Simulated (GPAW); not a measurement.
Entries from a set of simulations; values are calculated unless marked as measured.

**Mg2Ge (Fm-3m): G0W0 with GPAW, start to end**

The structure is cubic, space group Fm-3m (No. 225). The conventional cell has a = 6.378 Å, b = 6.378 Å, c = 6.378 Å, α = 90.00°, β = 90.00°, γ = 90.00°. Nearest to Mg lie 4 Ge at 2.76 Å. Nearest to Ge lie 8 Mg at 2.76 Å. Farther neighbours are not listed.

```xyz
3
Lattice="0.0000 3.1890 3.1890 3.1890 0.0000 3.1890 3.1890 3.1890 0.0000" Properties=species:S:1:pos:R:3 pbc="T T T"
Mg    1.5945    1.5945    1.5945
Mg    4.7835    4.7835    4.7835
Ge    0.0000    0.0000    0.0000
```

```
method               : DFT, LDA, plane waves, PAW (and 1 further level or step)
program              : GPAW 26.7.0
settings of one run  : cutoff 450 eV, GPAW PAW setups 1.2.1 data release, 4×4×4 k-mesh, nbands 115
cost                 : 3 runs, 44 s in all on 4 MPI ranks of Arm Neoverse V1, shared host (the runs of this entry)
notes                : The database entry behind the starting cell differs from later determinations by our own check (0.1 to 0.3 % short, probably kX units). The cell and positions come from the Crystallography Open Database and are kept as given unless a step says otherwise. Limits: no spin-orbit coupling. Bands and cutoff are finite, so the gap is not at the basis limit. The miss can reach some tenths of an eV and take either sign; the mesh is an error of its own. The 4×4×4 mesh is coarse for this cell, which bears on the long-range parts of exchange and screening.
LDA gap              : 0.11 eV, indirect
G0W0 gap on the mesh : 0.33 eV
GW settings          : 4×4×4 mesh, 105 bands, screening to 80 eV, Godby-Needs plasmon pole
known limits         : not at the basis limit; no spin-orbit coupling; coarse k mesh
```

G0W0 moves the gap on the mesh from 0.11 eV to 0.33 eV (+0.21 eV), with Z of 0.77 and 0.78 at the edges. Only 2 of the mesh's irreducible points were corrected, so a valley elsewhere could overtake.

[Paths, hosts, dates, memory and timing lines, banners, echoed tables and standing remarks are left out of the program output.]

[Logs are printed without paths, hosts, clocks, repeated set-up lines and the standing remarks that a program may print on its own settings, such as how far it seeks lower states.]

[Runs of the session that timed out or met a known fault of the program may be left out.]

[Hosts, paths, dates, database ids (printed as entryN), source tags and the programs' standing remarks are cut or masked in the printed files.]
